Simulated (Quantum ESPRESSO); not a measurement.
# TaS2 (P6_3/mmc): functionals and potentials for phonons, part 2 of 4

Aim: how far do the phonons of TaS2 (P6_3/mmc) hang on the functional and the potentials?

Quantum ESPRESSO 7.5; DFT LDA, scalar-relativistic, plane waves, PseudoDojo norm-conserving pseudopotentials.

So far. Step 2 (A probe with smearing): No gap opens on this mesh, so smearing is kept; the start stands at -4.9 GPa. Step 4 (Ground state): The cell stands at -0.0053 GPa, close enough for phonons.

**5. Linear response at Γ**

At q = 0 one unit cell holds all displacements; symmetry groups them into irreducible representations that are solved one by one. With smeared occupations no response to a homogeneous field can be asked.

The input, ph.in:

```
phonons
&INPUTPH
  prefix       = 'x'
  outdir       = './tmp'
  fildyn       = 'g.dyn'
  tr2_ph       = 1.0d-18
  alpha_mix(1) = 0.4
  nmix_ph      = 8
/
0.000000000000 0.000000000000 0.000000000000
```

Launch:

```
> OMP_NUM_THREADS=1 mpirun -n 8 ph.x -nk 8 -in ph.in > ph.out
```

What it wrote:

```text
[banners, grids, parts of the stress and lines that vanish by symmetry left out]
[banner, memory and clock lines left out]
Program PHONON v.7.5

     ./tmp/x.save/

     IMPORTANT: XC functional enforced from input :
     Exchange-correlation= PW
                           (   1   4   0   0   0   0   0)
     Any further DFT definition will be discarded
     Please, verify this is what you really want

     G-vector sticks info

     Reading collected, re-writing distributed wavefunctions in ./tmp/

     Number and degeneracy of irreps per q-point
       N         xq(1)         xq(2)         xq(3)   N irreps
       1   0.000000000   0.000000000   0.000000000      12
        1   1   1   2   2   2   1   1   1   2   2   2

     Calculation of q =    0.0000000   0.0000000   0.0000000

     phonons

     bravais-lattice index     =            4
     lattice parameter (alat)  =       6.1691  a.u.
     unit-cell volume          =     720.2292 (a.u.)^3
     number of atoms/cell      =            6
     number of atomic types    =            2
     kinetic-energy cut-off    =      58.0000  Ry
     charge density cut-off    =     232.0000  Ry
     convergence threshold     =      1.0E-18
     beta                      =       0.4000
     number of iterations used =            8
     Exchange-correlation= PW
                           (   1   4   0   0   0   0   0)

     celldm(1)=    6.16912  celldm(2)=    0.00000  celldm(3)=    3.54218
     celldm(4)=    0.00000  celldm(5)=    0.00000  celldm(6)=    0.00000

     crystal axes: (cart. coord. in units of alat)
               a(1) = (  1.0000  0.0000  0.0000 )
               a(2) = ( -0.5000  0.8660  0.0000 )
               a(3) = (  0.0000  0.0000  3.5422 )

     reciprocal axes: (cart. coord. in units 2 pi/alat)
               b(1) = (  1.0000  0.5774 -0.0000 )
               b(2) = (  0.0000  1.1547  0.0000 )
               b(3) = (  0.0000 -0.0000  0.2823 )

     Atoms inside the unit cell:

     Cartesian axes

     site n.  atom      mass           positions (alat units)
        1  Ta    180.9479   tau(    1) = (    0.00000    0.00000    0.88554  )
        2  Ta    180.9479   tau(    2) = (    0.00000    0.00000    2.65663  )
        3  S      32.0600   tau(    3) = (   -0.00000    0.57735    0.41056  )
        4  S      32.0600   tau(    4) = (    0.50000    0.28868    2.18165  )
        5  S      32.0600   tau(    5) = (   -0.00000    0.57735    1.36053  )
        6  S      32.0600   tau(    6) = (    0.50000    0.28868    3.13161  )

     Computing dynamical matrix for
                    q = (   0.0000000   0.0000000   0.0000000 )

     25 Sym.Ops. (with q -> -q+G )

     G cutoff =  223.6530  (  42843 G-vectors)     FFT grid: ( 30, 30,108)

     number of k points=    57  Marzari-Vanderbilt smearing, width (Ry)=  0.0200
                       cart. coord. in units 2pi/alat
        k(    1) = (   0.0000000   0.0000000   0.0000000), wk =   0.0034722
        k(    2) = (   0.0000000   0.0000000   0.0705780), wk =   0.0069444
        k(    3) = (   0.0000000   0.0000000  -0.1411561), wk =   0.0034722
        [... further k-points left out ...]

     PseudoPot. # 1 for Ta read from file:
     ./pseudo/Ta.upf
     Pseudo is Norm-conserving + core correction, Zval = 13.0
     Using radial grid of 1432 points,  8 beta functions with:
                l(1) =   0
                l(2) =   0
                l(3) =   1
                l(4) =   1
                l(5) =   2
                l(6) =   2
                l(7) =   3
                l(8) =   3

     PseudoPot. # 2 for S  read from file:
     ./pseudo/S.upf
     Pseudo is Norm-conserving + core correction, Zval =  6.0
     Using radial grid of 1132 points,  6 beta functions with:
                l(1) =   0
                l(2) =   0
                l(3) =   1
                l(4) =   1
                l(5) =   2
                l(6) =   2

     Mode symmetry, D_6h(6/mmm) point group:

     Atomic displacements:
     There are   12 irreducible representations

     Representation     1      1 modes -  To be done

     Representation     2      1 modes -  To be done

     Representation     3      1 modes -  To be done

     Representation     4      2 modes -  To be done

     Representation     5      2 modes -  To be done

     Representation     6      2 modes -  To be done

     Representation     7      1 modes -  To be done

     Representation     8      1 modes -  To be done

     Representation     9      1 modes -  To be done

     Representation    10      2 modes -  To be done

     Representation    11      2 modes -  To be done

     Representation    12      2 modes -  To be done

     Alpha used in Ewald sum =   2.1000

     Representation #   1 mode #   1

     Self-consistent Calculation

     Pert. #  1: Fermi energy shift (Ry) =     4.6851E-01     1.6156E-27

      iter #   1   av.it.:   7.5
      thresh= 1.000E-02 alpha_mix =  0.400 |ddv_scf|^2 =  3.410E-05

     Pert. #  1: Fermi energy shift (Ry) =    -4.9039E-01     2.5849E-26

      iter #   2   av.it.:  12.7
      thresh= 5.840E-04 alpha_mix =  0.400 |ddv_scf|^2 =  4.599E-05

     Pert. #  1: Fermi energy shift (Ry) =     5.2130E-02     8.0779E-28

      iter #   3   av.it.:  11.8
      thresh= 6.781E-04 alpha_mix =  0.400 |ddv_scf|^2 =  1.898E-07

     Pert. #  1: Fermi energy shift (Ry) =     1.8626E-02    -2.5849E-26

      iter #   4   av.it.:  11.3
      thresh= 4.357E-05 alpha_mix =  0.400 |ddv_scf|^2 =  1.153E-09

     Pert. #  1: Fermi energy shift (Ry) =     1.7064E-02     1.6156E-27

      iter #   5   av.it.:  13.1
      thresh= 3.395E-06 alpha_mix =  0.400 |ddv_scf|^2 =  3.272E-11

     Pert. #  1: Fermi energy shift (Ry) =     1.8159E-02     8.0779E-28

      iter #   6   av.it.:  12.5
      thresh= 5.720E-07 alpha_mix =  0.400 |ddv_scf|^2 =  4.521E-12

     Pert. #  1: Fermi energy shift (Ry) =     1.8848E-02     8.0779E-28

      iter #   7   av.it.:  13.0
      thresh= 2.126E-07 alpha_mix =  0.400 |ddv_scf|^2 =  1.039E-13

     Pert. #  1: Fermi energy shift (Ry) =     1.8888E-02     8.0779E-28

      iter #   8   av.it.:  13.1
      thresh= 3.224E-08 alpha_mix =  0.400 |ddv_scf|^2 =  1.822E-15

     Pert. #  1: Fermi energy shift (Ry) =     1.8881E-02     8.0779E-28

      iter #   9   av.it.:  13.4
      thresh= 4.268E-09 alpha_mix =  0.400 |ddv_scf|^2 =  6.075E-17

     Pert. #  1: Fermi energy shift (Ry) =     1.8879E-02     8.0779E-28

      iter #  10   av.it.:  13.6
      thresh= 7.794E-10 alpha_mix =  0.400 |ddv_scf|^2 =  3.547E-18

     Pert. #  1: Fermi energy shift (Ry) =     1.8879E-02     8.0779E-28

      iter #  11   av.it.:  13.3
      thresh= 1.883E-10 alpha_mix =  0.400 |ddv_scf|^2 =  4.615E-20

     End of self-consistent calculation

     Convergence has been achieved

     Representation #   2 mode #   2

     Self-consistent Calculation
      iter #   1   av.it.:   7.3
      thresh= 1.000E-02 alpha_mix =  0.400 |ddv_scf|^2 =  5.518E-04
      iter #   2   av.it.:  11.5
      thresh= 2.349E-03 alpha_mix =  0.400 |ddv_scf|^2 =  7.971E-03
      iter #   3   av.it.:   9.1
      thresh= 8.928E-03 alpha_mix =  0.400 |ddv_scf|^2 =  4.999E-07
[...]
End of self-consistent calculation

     Convergence has been achieved

     Representation #   3 mode #   3

     Self-consistent Calculation
[...]
End of self-consistent calculation

     Convergence has been achieved

     Representation #   4 modes #   4   5

     Self-consistent Calculation
[...]
End of self-consistent calculation

     Convergence has been achieved

     Representation #   5 modes #   6   7

     Self-consistent Calculation
[...]
End of self-consistent calculation

     Convergence has been achieved

     Representation #   6 modes #   8   9

     Self-consistent Calculation
[...]
End of self-consistent calculation

     Convergence has been achieved

     Representation #   7 mode #  10

     Self-consistent Calculation
[...]
End of self-consistent calculation

     Convergence has been achieved

     Representation #   8 mode #  11

     Self-consistent Calculation
[...]
End of self-consistent calculation

     Convergence has been achieved

     Representation #   9 mode #  12

     Self-consistent Calculation
[...]
End of self-consistent calculation

     Convergence has been achieved

     Representation #  10 modes #  13  14

     Self-consistent Calculation
[...]
End of self-consistent calculation

     Convergence has been achieved

     Representation #  11 modes #  15  16

     Self-consistent Calculation
[...]
End of self-consistent calculation

     Convergence has been achieved

     Representation #  12 modes #  17  18

     Self-consistent Calculation
[...]
iter #   3   av.it.:  14.0
      thresh= 6.426E-06 alpha_mix =  0.400 |ddv_scf|^2 =  1.989E-10
      iter #   4   av.it.:  14.0
      thresh= 1.410E-06 alpha_mix =  0.400 |ddv_scf|^2 =  8.448E-13
      iter #   5   av.it.:  14.5
      thresh= 9.191E-08 alpha_mix =  0.400 |ddv_scf|^2 =  6.043E-14
      iter #   6   av.it.:  14.7
      thresh= 2.458E-08 alpha_mix =  0.400 |ddv_scf|^2 =  4.040E-15
      iter #   7   av.it.:  14.7
      thresh= 6.356E-09 alpha_mix =  0.400 |ddv_scf|^2 =  2.206E-17
      iter #   8   av.it.:  14.6
      thresh= 4.697E-10 alpha_mix =  0.400 |ddv_scf|^2 =  1.138E-18
      iter #   9   av.it.:  14.4
      thresh= 1.067E-10 alpha_mix =  0.400 |ddv_scf|^2 =  6.475E-20

     End of self-consistent calculation

     Convergence has been achieved

     Number of q in the star =    1
     List of q in the star:
          1   0.000000000   0.000000000   0.000000000

     Diagonalizing the dynamical matrix

     q = (    0.000000000   0.000000000   0.000000000 )

 **************************************************************************
     freq (    1) =      -0.004045 [THz] =      -0.134931 [cm-1]
     freq (    2) =      -0.004045 [THz] =      -0.134931 [cm-1]
     freq (    3) =       0.013901 [THz] =       0.463677 [cm-1]
     freq (    4) =       0.935309 [THz] =      31.198539 [cm-1]
     freq (    5) =       0.935309 [THz] =      31.198539 [cm-1]
     freq (    6) =       1.494915 [THz] =      49.865013 [cm-1]
     freq (    7) =       6.779850 [THz] =     226.151442 [cm-1]
     freq (    8) =       6.779850 [THz] =     226.151442 [cm-1]
     freq (    9) =       7.032979 [THz] =     234.594941 [cm-1]
     freq (   10) =       7.032979 [THz] =     234.594941 [cm-1]
     freq (   11) =       8.637571 [THz] =     288.118371 [cm-1]
     freq (   12) =       8.637571 [THz] =     288.118371 [cm-1]
     freq (   13) =       8.770891 [THz] =     292.565424 [cm-1]
     freq (   14) =       8.770891 [THz] =     292.565424 [cm-1]
     freq (   15) =      10.608334 [THz] =     353.855942 [cm-1]
     freq (   16) =      11.609213 [THz] =     387.241674 [cm-1]
     freq (   17) =      11.639832 [THz] =     388.262997 [cm-1]
     freq (   18) =      11.966745 [THz] =     399.167649 [cm-1]
 **************************************************************************

     Mode symmetry, D_6h(6/mmm) point group:

     freq (   1-   2) =         -0.1  [cm-1]   --> E_1u            I
     freq (   3-   3) =          0.5  [cm-1]   --> A_2u            I
     freq (   4-   5) =         31.2  [cm-1]   --> E_2g            R
     freq (   6-   6) =         49.9  [cm-1]   --> B_1g
     freq (   7-   8) =        226.2  [cm-1]   --> E_1g            R
     freq (   9-  10) =        234.6  [cm-1]   --> E_2u
     freq (  11-  12) =        288.1  [cm-1]   --> E_2g            R
     freq (  13-  14) =        292.6  [cm-1]   --> E_1u            I
     freq (  15-  15) =        353.9  [cm-1]   --> A_2u            I
     freq (  16-  16) =        387.2  [cm-1]   --> B_2u
     freq (  17-  17) =        388.3  [cm-1]   --> B_1g
     freq (  18-  18) =        399.2  [cm-1]   --> A_1g            R
```

Run time: 20 min. Hardware: 8 MPI ranks of Arm Neoverse V2, shared host.

Read from the output:

```
largest acoustic frequency at the zone centre before the sum rule : 0.46 cm⁻¹
highest optical zone-centre mode (no LO-TO term)                  : 399.2 cm⁻¹
lowest optical zone-centre mode                                   : 31.2 cm⁻¹
```

The acoustic modes at Γ come out as far as 0.5 cm⁻¹ from zero, where they should vanish, a small numerical error.

**6. Zone-centre analysis**

A rigid shift of the crystal must cost nothing, but grids and finite bases break this; the acoustic sum rule is imposed before the matrix is diagonalised again.

The input, dynmat.in:

```
&INPUT
  fildyn = 'g.dyn'
  asr    = 'crystal'
  fileig = 'dynmat.eig'
/
```

Launch:

```
> dynmat.x -in dynmat.in > dynmat.out
```

What it wrote:

```text
[banner, memory and clock lines left out]
Program DYNMAT v.7.5

     Reading Dynamical Matrix from file g.dyn
     ...Force constants read
     ...epsilon and Z* not read (not found on file)
     Acoustic Sum Rule: || Z*(ASR) - Z*(orig)|| =    0.000000E+00
     Acoustic Sum Rule: ||dyn(ASR) - dyn(orig)||=    1.880771E-06
     A direction for q was not specified:TO-LO splitting will be absent

     Polarizability (A^3 units)
     multiply by 1.000000 for Clausius-Mossotti correction
         0.000000    0.000000    0.000000
         0.000000    0.000000    0.000000
         0.000000    0.000000    0.000000

     IR activities are in (D/A)^2/amu units

# mode   [cm-1]    [THz]      IR
    1     -0.00   -0.0000    0.0000
    2      0.00    0.0000    0.0000
    3      0.00    0.0000    0.0000
    4     31.20    0.9353    0.0000
    5     31.20    0.9353    0.0000
    6     49.87    1.4949    0.0000
    7    226.15    6.7798    0.0000
    8    226.15    6.7798    0.0000
    9    234.59    7.0330    0.0000
   10    234.59    7.0330    0.0000
   11    288.12    8.6376    0.0000
   12    288.12    8.6376    0.0000
   13    292.57    8.7709    0.0000
   14    292.57    8.7709    0.0000
   15    353.86   10.6083    0.0000
   16    387.24   11.6092    0.0000
   17    388.26   11.6398    0.0000
   18    399.17   11.9667    0.0000

[end of the log left out, with the tail of the file of modes that dynmat.x writes under the same name]
```

Wall time 0.48 s (1 thread).

Unit eigenvectors of the mass-weighted matrix after the sum rule; no LO-TO term. The modes at Γ (shares of kinetic energy by element, %):

```
mode  frequency (cm⁻¹)  Ta %  S %
   1               0.0    74   26
   2               0.0    74   26
   3               0.0    74   26
   4              31.2    75   25
   5              31.2    75   25
   6              49.9    77   23
   7             226.2     0  100
   8             226.2     0  100
   9             234.6     0  100
  10             234.6     0  100
  11             288.1    25   75
  12             288.1    25   75
  13             292.6    26   74
  14             292.6    26   74
  15             353.9    26   74
  16             387.2     0  100
  17             388.3    23   77
  18             399.2     0  100
```

Displacements in mode 4 (31.2 cm⁻¹), the largest set to 1:
```
Ta1  0.13  1.00  0.00
Ta2 -0.13 -1.00  0.00
S3   0.13  0.97  0.00
S4  -0.13 -0.97  0.00
S5   0.13  0.97  0.00
S6  -0.13 -0.97  0.00
```

Displacements in mode 9 (234.6 cm⁻¹), the largest set to 1:
```
Ta1  0.00  0.00  0.00
Ta2  0.00  0.00  0.00
S3   1.00 -0.52  0.00
S4  -1.00  0.52  0.00
S5  -1.00  0.52  0.00
S6   1.00 -0.52  0.00
```

The rule moves no optical mode by more than 0.1 cm⁻¹.

**7. Relaxation, PBE, PseudoDojo NC**

Each level has its own equilibrium cell, and frequencies belong to that cell.

The potential files change with the level, under the same file names as before.

This step: DFT PBE, scalar-relativistic, plane waves, PseudoDojo norm-conserving pseudopotentials (Quantum ESPRESSO 7.5).

The input, relax.in:

```
&CONTROL
  calculation   = 'vc-relax'
  prefix        = 'x'
  outdir        = './tmp'
  pseudo_dir    = './pseudo'
  tprnfor       = .true.
  tstress       = .true.
  forc_conv_thr = 2.0d-05
  etot_conv_thr = 1.0d-07
  nstep         = 40
/
&SYSTEM
  ibrav       = 4
  celldm(1)   = 6.16912044
  celldm(3)   = 3.54217791
  nat         = 6
  ntyp        = 2
  ecutwfc     = 70
  occupations = 'smearing'
  smearing    = 'mv'
  degauss     = 0.02
/
&ELECTRONS
  conv_thr         = 1.0d-11
  mixing_beta      = 0.7
  electron_maxstep = 100
/
&IONS
/
&CELL
  press_conv_thr = 0.2
/
ATOMIC_SPECIES
 Ta    180.9479  Ta.upf
 S      32.0600  S.upf
ATOMIC_POSITIONS crystal
 Ta     0.000000000   0.000000000   0.250000000
 Ta     0.000000000   0.000000000   0.750000000
 S      0.333333333   0.666666667   0.115907047
 S      0.666666667   0.333333333   0.615907047
 S      0.333333333   0.666666667   0.384092953
 S      0.666666667   0.333333333   0.884092953
K_POINTS automatic
 12 12 4 0 0 0
```

Launch:

```
> OMP_NUM_THREADS=1 mpirun -n 8 pw.x -nk 8 -in relax.in > relax.out
```

What it wrote:

```text
[banners, grids, parts of the stress and lines that vanish by symmetry left out]
[banner, memory and clock lines left out]
Program PWSCF v.7.5

[...]
kinetic-energy cutoff     =      70.0000  Ry
     charge density cutoff     =     280.0000  Ry
     scf convergence threshold =      1.0E-11
[...]
energy convergence thresh.=      1.0E-07
     force convergence thresh. =      2.0E-05
     press convergence thresh. =      2.0E-01
     Exchange-correlation= PBE
                           (   1   4   3   4   0   0   0)
[...]
24 Sym. Ops., with inversion, found (12 have fractional translation)
[...]
number of k points=    57  Marzari-Vanderbilt smearing, width (Ry)=  0.0200
[...]
End of self-consistent calculation
[...]
the Fermi energy is    10.9538 ev
!    total energy              =    -348.88668033 Ry
[...]
c_bands:  3 eigenvalues not converged
[...]
c_bands:  3 eigenvalues not converged
[...]
c_bands:  1 eigenvalues not converged
[...]
End of self-consistent calculation
[...]
the Fermi energy is     7.6878 ev
!    total energy              =    -348.91111336 Ry
[...]
convergence has been achieved in  23 iterations
[...]
atom    1 type  1   force =     0.00000000    0.00000000    0.00000000
     atom    2 type  1   force =     0.00000000    0.00000000    0.00000000
     atom    3 type  2   force =    -0.00000000   -0.00000000    0.00001508
     atom    4 type  2   force =     0.00000000    0.00000000    0.00001508
     atom    5 type  2   force =    -0.00000000   -0.00000000   -0.00001508
     atom    6 type  2   force =     0.00000000   -0.00000000   -0.00001508
     Total force =     0.000030     Total SCF correction =     0.000000
[...]
total   stress  (Ry/bohr**3)                   (kbar)     P=        0.17
[...]
XML data file, charge density, pseudopotentials, collected wavefunctions
```

Run time: 11 min. Hardware: 8 MPI ranks.

Relaxation path:

```
step  energy less that of the first step (eV)  largest force (eV/Å)  volume (Å³)
   1                                   0.0000                0.4533       106.73
   2                                  -0.1532                0.4169       111.69
   3                                  -0.1740                0.3880       112.84
   4                                  -0.1942                0.3073       113.97
   5                                  -0.2163                0.1924       115.51
   6                                  -0.2363                0.0764       117.28
   7                                  -0.2566                0.0319       119.42
   8                                  -0.2795                0.1194       122.07
   9                                  -0.3055                0.1594       125.43
  10                                  -0.3237                0.1044       128.32
  11                                  -0.3295                0.0252       130.26
  12                                  -0.3302                0.0023       131.31
  13                                  -0.3304                0.0024       132.05
  14                                  -0.3305                0.0019       132.61
  15                                  -0.3305                0.0008       132.71
  16                                  -0.3305                0.0001       132.70
  17                                  -0.3324                0.0004       132.70
```

```
     cell as run  before   after   change
           a (Å)   3.265   3.340   +2.3 %
           b (Å)   3.265   3.340   +2.3 %
           c (Å)  11.564  13.735  +18.8 %
volume (Å³/atom)   17.79   22.12  +24.3 %
```

The atoms that moved most (Å, as changes of fractional coordinates times the final cell):

```
atom     dx     dy      dz  length
  S4  0.000  0.000   0.279   0.279
  S3  0.000  0.000   0.279   0.279
  S6  0.000  0.000  -0.279   0.279
  S5  0.000  0.000  -0.279   0.279
```

The relaxed structure:

```
Ta S
1.0
     3.33999    0.00000    0.00000
    -1.66999    2.89251    0.00000
     0.00000    0.00000   13.73517
Ta S
2 4
Direct
  0.00000 0.00000 0.25000
  0.00000 0.00000 0.75000
  0.33333 0.66667 0.13619
  0.66667 0.33333 0.63619
  0.33333 0.66667 0.36381
  0.66667 0.33333 0.86381
```

Numbers from this step:

- volume per atom: 22.12 Å³
- pressure: 0.017 GPa

The volume changes by +24.3 % from the cell with which this run began.

(Continued in part 3 of 4.)

[Host names and launcher messages were left out of these logs when they were recorded.]

[Logs are printed without paths, hosts, clocks, repeated set-up lines and the standing remarks that a program may print on its own settings, such as how far it seeks lower states.]

[Hosts, paths, dates, database ids (printed as entryN), source tags and the programs' standing remarks are cut or masked in the printed files.]
